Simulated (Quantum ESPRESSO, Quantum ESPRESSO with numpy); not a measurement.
# CdF2: electron mobility, acoustic against temperature, fitted and tested on a withheld row

System: CdF2, 1 Cd and 2 F in the cell, space group Fm-3m. Cell as run: a = 3.753, b = 3.753, c = 3.753 Å, angles 60.0, 60.0, 60.0°, 3 atoms. From the study “What limits the mobility in CdF2”.

Method: DFT LDA, scalar-relativistic, plane waves, GBRV ultrasoft pseudopotentials (Quantum ESPRESSO 7.5). Settings shared by all rows: cutoff 45 Ry, fixed occupations. The continuum model cannot tell whether a carrier traps itself on a few atoms, as holes do in many halides and oxides. Two models stand side by side: the polaron model dresses the carrier and counts polar modes alone, while the relaxation-time model keeps the bare mass and adds acoustic and impurity scattering, so their mobilities need not agree. Hellwarth's formula also reads low where kT is well under the phonon energy, by about 3kT/2ħω. These are closed-form models on parabolic, isotropic bands, good for trends.

Models at n = N_ionised = 1e16 cm^-3; no intervalley or optical deformation scattering.

Results; the value marked ? is withheld:

| temperature (K) | electron mobility, acoustic (cm²/Vs) |
| --- | --- |
| 100 | 33000 |
| 150 | 18000 |
| 200 | ? |
| 300 | 6360 |
| 400 | 4130 |
| 500 | 2960 |
| 700 | 1780 |

**Question.** What electron mobility, acoustic should the row at temperature = 200 K hold? Fit a suitable law to the other rows.

**Law.** Phonon-limited mobilities often follow a power of the temperature over a limited range, a straight line of ln μ against ln T. Only rows from 200 K up are used. In symbols, ln μ = c0 + c1 ln T, with electron mobility, acoustic in cm²/Vs.

**Fit.** Least squares on 4 rows: the means are 6.11525 for ln T and 8.14027 for ln μ; the sums about the means are Sxx = 0.384441 and Sxy = -0.577569. So c1 = Sxy/Sxx = -1.5024 and c0 = 8.14027 − c1 × 6.11525 = 17.328.

| temperature (K) | ln T | ln μ | computed | fit | computed − fit |
| --- | --- | --- | --- | --- | --- |
| 300 | 5.7038 | 8.7578 | 6360 | 6365.3 | -5.3 |
| 400 | 5.9915 | 8.3260 | 4130 | 4131.4 | -1.4 |
| 500 | 6.2146 | 7.9929 | 2960 | 2954.8 | 5.2 |
| 700 | 6.5511 | 7.4844 | 1780 | 1782.2 | -2.2 |

The exponent is c1 = -1.5, so μ goes as T^-1.5 over this range. This recovers the T^(−3/2) law that the deformation-potential formula has built in.

**Prediction.** At temperature = 200 K, ln T = 5.2983, the fit gives ln μ = 9.3678, so the law predicts 11705.7 cm²/Vs. The computed value is 11700 cm²/Vs, 5.7 below the prediction (under 0.1 % of it). The row lies beyond the fitted rows, so this is an extrapolation.

Wall times in the study that this comes from, which may hold more runs than are used here (LDA, CdF2, 3 atoms, cutoff 45 Ry), on shared hosts:

| program | run | k-mesh | dense mesh | hardware | runs | wall time |
| --- | --- | --- | --- | --- | --- | --- |
| Quantum ESPRESSO's pw.x | SCF | 6×6×6 | – | 4 MPI ranks of Arm Neoverse V2 | 6 | 2 to 3.1 s each |
| Quantum ESPRESSO's pw.x | cell relaxation | 6×6×6 | – | 4 MPI ranks of Arm Neoverse V2 | 1 | 8 s |
| Quantum ESPRESSO's pw.x | states at fixed density | 18×18×18 | 18×18×18 | 4 MPI ranks of Arm Neoverse V2 | 1 | 15 s |
| Quantum ESPRESSO's pw.x | bands at fixed density | – | – | 4 MPI ranks of Arm Neoverse V2 | 10 | 1 to 13 s each |
| Quantum ESPRESSO's pw.x | relaxation of atoms | 6×6×6 | – | 4 MPI ranks of Arm Neoverse V2 | 2 | 10 to 12 s each |
| Quantum ESPRESSO's ph.x | phonons by linear response | 6×6×6 | – | 4 MPI ranks of Arm Neoverse V2 | 1 | 33 s |
| Quantum ESPRESSO's dynmat.x | zone-centre modes, IR and Raman | 6×6×6 | – | 1 thread of Arm Neoverse V2 | 2 | 0.47 s each |

Each time is that of one step. Some steps read the files of earlier runs, which need not all be listed here.

[Hosts, paths, dates, database ids (printed as entryN), source tags and the programs' standing remarks are cut or masked in the printed files.]
